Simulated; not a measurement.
# BaMgF4 (Cmc2_1): the host for defect calculations, part 2 of 3

Aim: the runs on the perfect crystal BaMgF4 (Cmc2_1) that a defect calculation needs first.

Plane-wave PAW DFT, PBEsol; relaxation of the host's cell and atoms; PAW set soft_1 (the session's first sound run).

So far: Set-up; Host cell relaxation. The relaxed cell has a, b, c = 4.092, 14.572, 5.822 Å (conventional setting).

**3. Dielectric tensors of the host**

The response to a uniform electric field gives the electronic dielectric tensor.

This step: plane-wave PAW DFPT, PBEsol; dielectric tensors, Born charges and zone-centre modes of the host; PAW set soft_1.

Input file eps/input.yaml:

```yaml
crystal:
  lattice:
    - [2.0459044807, -7.2857847719, 0.0]
    - [2.0459044807, 7.2857847719, 0.0]
    - [0.0, 0.0, 5.8224952912]
  atoms:
    - { symbol: Ba, position: [0.6507705405, 0.3492294595, 0.1462847535] }
    - { symbol: Ba, position: [0.3492294595, 0.6507705405, 0.6462847535] }
    - { symbol: Mg, position: [0.9155695549, 0.0844304451, 0.1898228285] }
    - { symbol: Mg, position: [0.0844304451, 0.9155695549, 0.6898228285] }
    - { symbol: F, position: [0.4208712419, 0.5791287581, 0.2036848271] }
    - { symbol: F, position: [0.5791287581, 0.4208712419, 0.7036848271] }
    - { symbol: F, position: [0.8027531132, 0.1972468868, 0.3812815661] }
    - { symbol: F, position: [0.1972468868, 0.8027531132, 0.8812815661] }
    - { symbol: F, position: [0.0284902108, 0.9715097892, 1.0086640158] }
    - { symbol: F, position: [0.9715097892, 0.0284902108, 0.5086640158] }
    - { symbol: F, position: [0.1636389648, 0.8363610352, 0.419742009] }
    - { symbol: F, position: [0.8363610352, 0.1636389648, 0.919742009] }
basis:
  ecutwfc: 420
hamiltonian:
  xc: pbesol
  pseudopotentials: { kind: paw, paw: { folder: soft_1 }, xc_functional: pbe }
kpoints:
  mp_grid: { grid: [6, 6, 4] }
scf:
  occupations: { method: fixed }
  max_iter: 100
phonons:
  method: dfpt
  dielectric: true
  rigid_motions: translations
```

Started as:

```console
$ dft run input.yaml --threads 8 --pin off --max-ram 17899MiB --backend cpu --events-out ev --progress --plain --runs-dir out
```

Numbers of over 12 decimals in the logs are rounded to 6 here.

What it wrote:

```text
[...]
Crystal: 12 atoms, lattice volume = 173.580 Å³
Basis set: ecut = 420 eV, 3369 PW (Γ), exchange–correlation on 108×108×80 points (8 copies of the dense FFT grid, shifted against one another)
Bands: 60, of which v1, the nominal top of the filled ones, is band 48 counted from 1 (47 counted from 0)
Symmetry: 4 space group operations
k-points: 76 of 144 (irreducible under 1 space group operation, time reversal used)
[...]
SCF iter   1: F=—  HF=-21983.635739 eV  |F-HF|=—  |Δ(HF+E_count)|=         —  Δρ=1.33e-1  dr2=2.71e1  ethr=3.10e-3  ⟨swp⟩=6.6  Hψ=19211  notcnv=0  defer=691
[...]
SCF iter  15: F=-21975.433991 eV  HF=-21975.433991 eV  |F-HF|=3.64e-12  |Δ(HF+E_count)|=  3.64e-12  Δρ=8.92e-8  dr2=1.08e-11  ethr=1.00e-12  ⟨swp⟩=6.0  Hψ=20403  notcnv=0
SCF 1 converged in 15 iterations: F = -21975.433991 eV  dr2 = 1.08e-11
[...]
NSCF: frozen V_eff on 2 k-points
DFPT response loops at Γ: preconditioner auto → none (the input reference at scf.mixing.eps_inf says where Resta's filter doesn't serve); β = 0.50; Broyden in place of MSR1
SCF converged after 15 iterations
Free energy (F): -21975.433991 eV
[...]
Internal energy: -21975.433991 eV  (E = F + TS)
E sigma→0 (E₀):  -21975.433991 eV
Fermi energy:    3.357767 eV
[...]
--- Band table (eV; the first three rows and the last of 76) ---
[...]
[... further k-points left out ...]
--- Phonons (Γ-DFPT): 18 representative perturbations + reference, on 76 of 144 k-points (Σ response iterations 70) ---
  k mesh reduced under 1 symmetry operation, with k and −k counted as one. Each operation leaves every solved perturbation unchanged. A smaller set is not considered because the run solves the response to a homogeneous field
  ASR residual: 1.278e-4 → 0.000e0 eV/Å²; symmetrization residual: 1.128e-5 eV/Å²
  ASR residual per site (eV/Å²): 2.76e-5 2.76e-5 1.28e-4 1.28e-4 7.65e-5 7.65e-5 3.73e-6 3.73e-6 3.39e-5 3.39e-5 2.41e-5 2.41e-5
  Γ frequencies (cm⁻¹): 0.00 0.00 0.00 49.60 75.40 81.18 99.53 102.99 131.02 153.04 154.12 167.60 181.88 182.97 194.74 199.36 200.47 206.84 219.88 246.09 253.81 263.40 266.94 283.29 293.73 297.43 322.08 339.73 349.65 376.24 383.18 409.30 441.27 460.03 484.96 [...]
  ε∞ (high-frequency dielectric tensor):
        2.386546     0.000000     0.000000
        0.000000     2.286163     0.000000
        0.000000     0.000000     2.354951
  ε⁰ (static dielectric tensor: ions relaxed, cell fixed):
        8.305210     0.000000     0.000000
        0.000000    18.725617    -0.000000
        0.000000    -0.000000     8.749913
  ε⁰ − ε∞ (ionic part):
        5.918664     0.000000     0.000000
        0.000000    16.439454    -0.000000
        0.000000    -0.000000     6.394963
  softest optical mode at Γ: 49.60 cm⁻¹; the repairs (sum rule, projections) moved no ω² at Γ by more than (2.70 cm⁻¹)²
  Born effective charges Z* (e; rows j = field, columns β = displacement):
    site 0:
         2.89371    0.00000    0.00000
         0.00000    2.40649   -0.19135
         0.00000   -0.17367    2.65354
    site 1:
         2.89371    0.00000    0.00000
        -0.00000    2.40649    0.19135
         0.00000    0.17367    2.65354
    site 2:
         1.99044    0.00000   -0.00000
         0.00000    1.97802    0.08347
         0.00000   -0.01433    2.07559
    site 3:
         1.99044    0.00000    0.00000
        -0.00000    1.97802   -0.08347
         0.00000    0.01433    2.07559
    site 4:
        -1.29809    0.00000   -0.00000
        -0.00000   -0.93771   -0.12673
         0.00000   -0.09066   -1.15069
    site 5:
        -1.29809    0.00000    0.00000
        -0.00000   -0.93771    0.12673
         0.00000    0.09066   -1.15069
    site 6:
        -1.21979    0.00000    0.00000
        -0.00000   -1.23086    0.20759
         0.00000    0.25038   -1.19630
    site 7:
        -1.21979   -0.00000    0.00000
        -0.00000   -1.23086   -0.20759
         0.00000   -0.25038   -1.19630
    site 8:
        -1.05169    0.00000    0.00000
         0.00000   -1.23834   -0.08955
         0.00000   -0.09646   -1.07369
    site 9:
        -1.05169    0.00000    0.00000
        -0.00000   -1.23834    0.08955
        -0.00000    0.09646   -1.07369
    site 10:
        -1.31456    0.00000    0.00000
[...]
site 11:
[...]
Z* charge neutrality: 1.171e-4 e pre-enforcement
  k-mesh period / interband length: 23.3 Å / 0.92 Å = 25.24 at k = (0.0000, 0.0000, 0.0000), direct gap 7.040 eV — 14 or more, which is no proof of convergence
  optical modes at Γ without the LO–TO term, one row a degenerate level:
      ω (cm⁻¹)  modes    IR ((D/Å)²/amu)
[...]
optical modes at Γ + LO–TO along q̂ = [1.0000, 0.0000, 0.0000]:
      ω (cm⁻¹)  modes    IR ((D/Å)²/amu)
[...]
optical modes at Γ + LO–TO along q̂ = [0.0000, 1.0000, 0.0000]:
      ω (cm⁻¹)  modes    IR ((D/Å)²/amu)
[...]
optical modes at Γ + LO–TO along q̂ = [0.0000, 0.0000, 1.0000]:
      ω (cm⁻¹)  modes    IR ((D/Å)²/amu)
[...]
293.73      1             1.3076
        300.83      1             0.1426
        325.88      1             0.1053
        349.65      1             3.8761
        376.24      1             0.0000
        379.73      1             3.7087
        383.18      1             4.4856
        409.30      1             3.5827
        441.27      1             0.1543
        475.60      1             0.5833
        493.53      1             5.8479
        541.70      1            17.9944
```

Wall time 6.1 min (8 threads of Arm Neoverse V2, shared host); peak memory 3.6 GiB.

Electronic dielectric tensor:

```
2.39 0.00 0.00
0.00 2.29 0.00
0.00 0.00 2.35
```

Static dielectric tensor:

```
 8.31  0.00  0.00
 0.00 18.73  0.00
 0.00  0.00  8.75
```

The principal values of the electronic dielectric tensor are 2.29, 2.35 and 2.39. The principal values of the static dielectric tensor are 8.31, 8.75 and 18.73.

**4. Defect free supercell relaxed in its symmetry**

This cell, the one that will hold the defects, is built from the relaxed host. Its coarser k-points can move the atoms a little, so it is relaxed from the symmetric sites, as the reference for the test of stability.

This step: plane-wave PAW DFT, PBEsol; relaxation of the defect-free supercell in its symmetry; PAW set soft_1.

System of this step: BaMgF4 (Cmc2_1). The cell holds 48 atoms: 8 Ba, 8 Mg and 32 F. Cell: a = 8.184 Å, b = 11.645 Å, c = 7.568 Å, α = 90.0°, β = 105.7°, γ = 90.0°.

Input file pristine.symmetric/input.yaml:

```yaml
crystal:
  lattice:
    - [8.1836179228, 0.0, 0.0]
    - [0.0, 0.0, -11.6449905825]
    - [-2.0459044807, 7.2857847719, 0.0]
  atoms:
    - { symbol: Ba, position: [0.1746147298, 0.4268576232, 0.6984589191] }
    - { symbol: Ba, position: [0.3253852703, 0.1768576233, 0.3015410809] }
    - { symbol: Mg, position: [0.0422152226, 0.4050885858, 0.1688608901] }
    - { symbol: Mg, position: [0.4577847774, 0.1550885858, 0.8311391099] }
    - { symbol: F, position: [0.289564379, 0.3981575864, 0.1582575162] }
    - { symbol: F, position: [0.210435621, 0.1481575864, 0.8417424838] }
    - { symbol: F, position: [0.0986234434, 0.309359217, 0.3944937736] }
    - { symbol: F, position: [0.4013765566, 0.059359217, 0.6055062264] }
    - { symbol: F, position: [0.4857548946, -0.0043320079, 0.9430195784] }
    - { symbol: F, position: [0.0142451054, 0.2456679921, 0.0569804216] }
    - { symbol: F, position: [0.4181805176, 0.2901289955, 0.6727220705] }
    - { symbol: F, position: [0.0818194824, 0.0401289955, 0.3272779295] }
    - { symbol: Ba, position: [0.1746147298, 0.9268576232, 0.6984589191] }
    - { symbol: Ba, position: [0.3253852703, 0.6768576232, 0.3015410809] }
    - { symbol: Mg, position: [0.0422152226, 0.9050885858, 0.1688608901] }
    - { symbol: Mg, position: [0.4577847774, 0.6550885857, 0.8311391099] }
    - { symbol: F, position: [0.289564379, 0.8981575864, 0.1582575162] }
    - { symbol: F, position: [0.210435621, 0.6481575864, 0.8417424838] }
    - { symbol: F, position: [0.0986234434, 0.809359217, 0.3944937736] }
    - { symbol: F, position: [0.4013765566, 0.559359217, 0.6055062264] }
    - { symbol: F, position: [0.4857548946, 0.4956679921, 0.9430195784] }
    - { symbol: F, position: [0.0142451054, 0.7456679921, 0.0569804216] }
    - { symbol: F, position: [0.4181805176, 0.7901289955, 0.6727220705] }
    - { symbol: F, position: [0.0818194824, 0.5401289955, 0.3272779295] }
    - { symbol: Ba, position: [0.6746147298, 0.4268576232, 0.6984589191] }
    - { symbol: Ba, position: [0.8253852702, 0.1768576233, 0.3015410809] }
    - { symbol: Mg, position: [0.5422152226, 0.4050885858, 0.1688608901] }
    - { symbol: Mg, position: [0.9577847774, 0.1550885858, 0.8311391099] }
    - { symbol: F, position: [0.789564379, 0.3981575864, 0.1582575162] }
    - { symbol: F, position: [0.710435621, 0.1481575864, 0.8417424838] }
    - { symbol: F, position: [0.5986234434, 0.309359217, 0.3944937736] }
    - { symbol: F, position: [0.9013765566, 0.059359217, 0.6055062264] }
    - { symbol: F, position: [0.9857548946, -0.0043320079, 0.9430195784] }
    - { symbol: F, position: [0.5142451054, 0.2456679921, 0.0569804216] }
    - { symbol: F, position: [0.9181805176, 0.2901289955, 0.6727220705] }
    - { symbol: F, position: [0.5818194824, 0.0401289955, 0.3272779295] }
    - { symbol: Ba, position: [0.6746147298, 0.9268576232, 0.6984589191] }
    - { symbol: Ba, position: [0.8253852702, 0.6768576232, 0.3015410809] }
    - { symbol: Mg, position: [0.5422152226, 0.9050885858, 0.1688608901] }
    - { symbol: Mg, position: [0.9577847774, 0.6550885857, 0.8311391099] }
    - { symbol: F, position: [0.789564379, 0.8981575864, 0.1582575162] }
    - { symbol: F, position: [0.710435621, 0.6481575864, 0.8417424838] }
    - { symbol: F, position: [0.5986234434, 0.809359217, 0.3944937736] }
    - { symbol: F, position: [0.9013765566, 0.559359217, 0.6055062264] }
    - { symbol: F, position: [0.9857548946, 0.4956679921, 0.9430195784] }
    - { symbol: F, position: [0.5142451054, 0.7456679921, 0.0569804216] }
    - { symbol: F, position: [0.9181805176, 0.7901289955, 0.6727220705] }
    - { symbol: F, position: [0.5818194824, 0.5401289955, 0.3272779295] }
basis:
  ecutwfc: 420
  xc_grid: 2
hamiltonian:
  xc: pbesol
  pseudopotentials: { kind: paw, paw: { folder: soft_1 }, xc_functional: pbe }
kpoints:
  mp_grid: { grid: [1, 1, 1] }
scf:
  occupations: { method: fermi_dirac, width: 0.01 }
  max_iter: 100
  lower_state_search: "off"
output:
  forces: true
relax:
  f_tol: 0.015
  max_steps: 60
  escape_saddle: false
checkpoint:
  write: "../pristine.symmetric.run"
  compress: false
  write_wavefunctions: false
  write_every: 100000
```

What it wrote:

```text
[...]
Crystal: 48 atoms, lattice volume = 694.322 Å³
Basis set: ecut = 420 eV, 13585 PW (Γ), exchange–correlation on 120×160×108 points (8 copies of the dense FFT grid, shifted against one another)
Bands: 240, of which v1, the nominal top of the filled ones, is band 192 counted from 1 (191 counted from 0)
Symmetry: 8 space group operations
[...]
k-points: 1
[...]
SCF iter   1: F=—  HF=-87934.266051 eV  |F-HF|=—  |Δ(HF+E_count)|=         —  Δρ=1.33e-1  dr2=1.08e2  ethr=3.10e-3  ⟨swp⟩=7.0  Hψ=1114  notcnv=0  defer=33
[...]
SCF iter  10: F=-87901.611054 eV  HF=-87901.611053 eV  |F-HF|=7.48e-7  |Δ(HF+E_count)|=   2.07e-6  Δρ=1.07e-5  dr2=7.39e-7  ethr=1.46e-9  ⟨swp⟩=2.0  Hψ=754  notcnv=0
SCF 1 converged in 10 iterations: F = -87901.611054 eV  dr2 = 7.39e-7
[...]
relax step   1: F+E_penalty+E_count = -87901.61105387 eV  Δ(F+E_penalty+E_count) = +0.000e0 eV  max|allowed force component| = 2.280e-2 eV/Å  Δτ_max = 0.0000 Å  (10 SCF iters, dr2 threshold 5.63e-6 eV, accepted)
[...]
relax step   2: F+E_penalty+E_count = -87901.61043254 eV  Δ(F+E_penalty+E_count) = +6.213e-4 eV  max|allowed force component| = 4.830e-2 eV/Å  Δτ_max = 0.0098 Å  (7 SCF iters, rejected (line search))
SCF iter   1: F=—  HF=-87901.614090 eV  |F-HF|=—  |Δ(HF+E_count)|=         —  Δρ=6.21e-4  dr2=4.33e-3  ethr=9.10e-6  ⟨swp⟩=5.0  Hψ=434  notcnv=0  defer=42
[...]
SCF iter   7: F=-87901.612358 eV  HF=-87901.612358 eV  |F-HF|=3.46e-9  |Δ(HF+E_count)|=   1.74e-8  Δρ=6.26e-7  dr2=2.31e-9  ethr=2.60e-11  ⟨swp⟩=4.0  Hψ=602  notcnv=0
SCF 3 converged in 7 iterations: F = -87901.612358 eV  dr2 = 2.31e-9
relax step   3: F+E_penalty+E_count = -87901.61235796 eV  Δ(F+E_penalty+E_count) = -1.304e-3 eV  max|allowed force component| = 1.089e-2 eV/Å  Δτ_max = 0.0048 Å  (7 SCF iters, accepted)
SCF converged after 7 iterations
Free energy (F): -87901.612358 eV
[...]
Internal energy: -87901.612358 eV  (E = F + TS)
E sigma→0 (E₀):  -87901.612358 eV
Fermi energy:    6.857648 eV
[...]
--- Forces (eV/Å), atoms counted from 1 ---
  atom   1  Ba     0.00219416    -0.00127242     0.00108239
  atom   2  Ba    -0.00219416     0.00127242     0.00108239
  atom   3  Mg    -0.00023827     0.01088713    -0.00513147
  atom   4  Mg     0.00023827    -0.01088713    -0.00513147
  atom   5  F      0.00101162    -0.00386916     0.00176660
  atom   6  F     -0.00101162     0.00386916     0.00176660
  atom   7  F      0.00535378     0.00374483    -0.00469583
  atom   8  F     -0.00535378    -0.00374483    -0.00469583
  atom   9  F     -0.00023816    -0.00432817     0.00033201
  atom  10  F      0.00023816     0.00432817     0.00033201
  atom  11  F      0.00088387     0.00155981     0.00664220
  atom  12  F     -0.00088387    -0.00155981     0.00664220
  atom  13  Ba     0.00219416    -0.00127242     0.00108239
  atom  14  Ba    -0.00219416     0.00127242     0.00108239
  atom  15  Mg    -0.00023827     0.01088713    -0.00513147
  atom  16  Mg     0.00023827    -0.01088713    -0.00513147
  atom  17  F      0.00101162    -0.00386916     0.00176660
  atom  18  F     -0.00101162     0.00386916     0.00176660
  atom  19  F      0.00535378     0.00374483    -0.00469583
  atom  20  F     -0.00535378    -0.00374483    -0.00469583
  atom  21  F     -0.00023816    -0.00432817     0.00033201
  atom  22  F      0.00023816     0.00432817     0.00033201
  atom  23  F      0.00088387     0.00155981     0.00664220
  atom  24  F     -0.00088387    -0.00155981     0.00664220
  atom  25  Ba     0.00219416    -0.00127242     0.00108239
  atom  26  Ba    -0.00219416     0.00127242     0.00108239
  atom  27  Mg    -0.00023827     0.01088713    -0.00513147
  atom  28  Mg     0.00023827    -0.01088713    -0.00513147
  atom  29  F      0.00101162    -0.00386916     0.00176660
  atom  30  F     -0.00101162     0.00386916     0.00176660
  atom  31  F      0.00535378     0.00374483    -0.00469583
  atom  32  F     -0.00535378    -0.00374483    -0.00469583
  atom  33  F     -0.00023816    -0.00432817     0.00033201
  atom  34  F      0.00023816     0.00432817     0.00033201
  atom  35  F      0.00088387     0.00155981     0.00664220
  atom  36  F     -0.00088387    -0.00155981     0.00664220
  atom  37  Ba     0.00219416    -0.00127242     0.00108239
  atom  38  Ba    -0.00219416     0.00127242     0.00108239
  atom  39  Mg    -0.00023827     0.01088713    -0.00513147
  atom  40  Mg     0.00023827    -0.01088713    -0.00513147
  atom  41  F      0.00101162    -0.00386916     0.00176660
  atom  42  F     -0.00101162     0.00386916     0.00176660
  atom  43  F      0.00535378     0.00374483    -0.00469583
  atom  44  F     -0.00535378    -0.00374483    -0.00469583
  atom  45  F     -0.00023816    -0.00432817     0.00033201
  atom  46  F      0.00023816     0.00432817     0.00033201
  atom  47  F      0.00088387     0.00155981     0.00664220
  atom  48  F     -0.00088387    -0.00155981     0.00664220
  max |Σ_I F_I| component: 3.29e-5 eV/Å
--- Relaxed structure (3 steps of the walk, 2 accepted, 0 SCFs on fresh bases) ---
  F+E_penalty+E_count = -87901.61235796 eV   max|allowed force component| = 1.089e-2 eV/Å
  atoms:
    - { symbol: Ba, position: [0.174725, 0.426953, 0.698855] }
    - { symbol: Ba, position: [0.325275, 0.176953, 0.301145] }
    - { symbol: Mg, position: [0.042361, 0.405044, 0.168959] }
    - { symbol: Mg, position: [0.457639, 0.155044, 0.831041] }
    - { symbol: F, position: [0.289675, 0.398099, 0.158199] }
    - { symbol: F, position: [0.210325, 0.148099, 0.841801] }
    - { symbol: F, position: [0.099088, 0.309570, 0.394878] }
    - { symbol: F, position: [0.400912, 0.059570, 0.605122] }
    - { symbol: F, position: [0.485732, -0.004380, 0.943042] }
    - { symbol: F, position: [0.014268, 0.245620, 0.056958] }
    - { symbol: F, position: [0.418095, 0.289975, 0.672481] }
    - { symbol: F, position: [0.081905, 0.039975, 0.327519] }
    - { symbol: Ba, position: [0.174725, 0.926953, 0.698855] }
    - { symbol: Ba, position: [0.325275, 0.676953, 0.301145] }
    - { symbol: Mg, position: [0.042361, 0.905044, 0.168959] }
    - { symbol: Mg, position: [0.457639, 0.655044, 0.831041] }
    - { symbol: F, position: [0.289675, 0.898099, 0.158199] }
    - { symbol: F, position: [0.210325, 0.648099, 0.841801] }
    - { symbol: F, position: [0.099088, 0.809570, 0.394878] }
    - { symbol: F, position: [0.400912, 0.559570, 0.605122] }
    - { symbol: F, position: [0.485732, 0.495620, 0.943042] }
    - { symbol: F, position: [0.014268, 0.745620, 0.056958] }
    - { symbol: F, position: [0.418095, 0.789975, 0.672481] }
    - { symbol: F, position: [0.081905, 0.539975, 0.327519] }
    - { symbol: Ba, position: [0.674725, 0.426953, 0.698855] }
    - { symbol: Ba, position: [0.825275, 0.176953, 0.301145] }
    - { symbol: Mg, position: [0.542361, 0.405044, 0.168959] }
    - { symbol: Mg, position: [0.957639, 0.155044, 0.831041] }
    - { symbol: F, position: [0.789675, 0.398099, 0.158199] }
    - { symbol: F, position: [0.710325, 0.148099, 0.841801] }
    - { symbol: F, position: [0.599088, 0.309570, 0.394878] }
    - { symbol: F, position: [0.900912, 0.059570, 0.605122] }
    - { symbol: F, position: [0.985732, -0.004380, 0.943042] }
    - { symbol: F, position: [0.514268, 0.245620, 0.056958] }
    - { symbol: F, position: [0.918095, 0.289975, 0.672481] }
    - { symbol: F, position: [0.581905, 0.039975, 0.327519] }
    - { symbol: Ba, position: [0.674725, 0.926953, 0.698855] }
    - { symbol: Ba, position: [0.825275, 0.676953, 0.301145] }
    - { symbol: Mg, position: [0.542361, 0.905044, 0.168959] }
    - { symbol: Mg, position: [0.957639, 0.655044, 0.831041] }
    - { symbol: F, position: [0.789675, 0.898099, 0.158199] }
    - { symbol: F, position: [0.710325, 0.648099, 0.841801] }
    - { symbol: F, position: [0.599088, 0.809570, 0.394878] }
    - { symbol: F, position: [0.900912, 0.559570, 0.605122] }
    - { symbol: F, position: [0.985732, 0.495620, 0.943042] }
    - { symbol: F, position: [0.514268, 0.745620, 0.056958] }
    - { symbol: F, position: [0.918095, 0.789975, 0.672481] }
    - { symbol: F, position: [0.581905, 0.539975, 0.327519] }
```

The job ended after 5.8 s (8 threads; peak memory 0.88 GiB).

No atom moved by 0.005 Å in the relaxation.

(Part 2 of 3 ends here.)

[Logs are printed without paths, hosts, clocks, repeated set-up lines and the standing remarks that a program may print on its own settings, such as how far it seeks lower states.]

[Hosts, paths, dates, database ids (printed as entryN), source tags and the programs' standing remarks are cut or masked in the printed files.]

[Runs of the host that timed out are not shown.]

[For some hosts the program warned that the k-mesh of the response run may be too coarse for force constants and the static dielectric constant; such warnings are not always shown.]
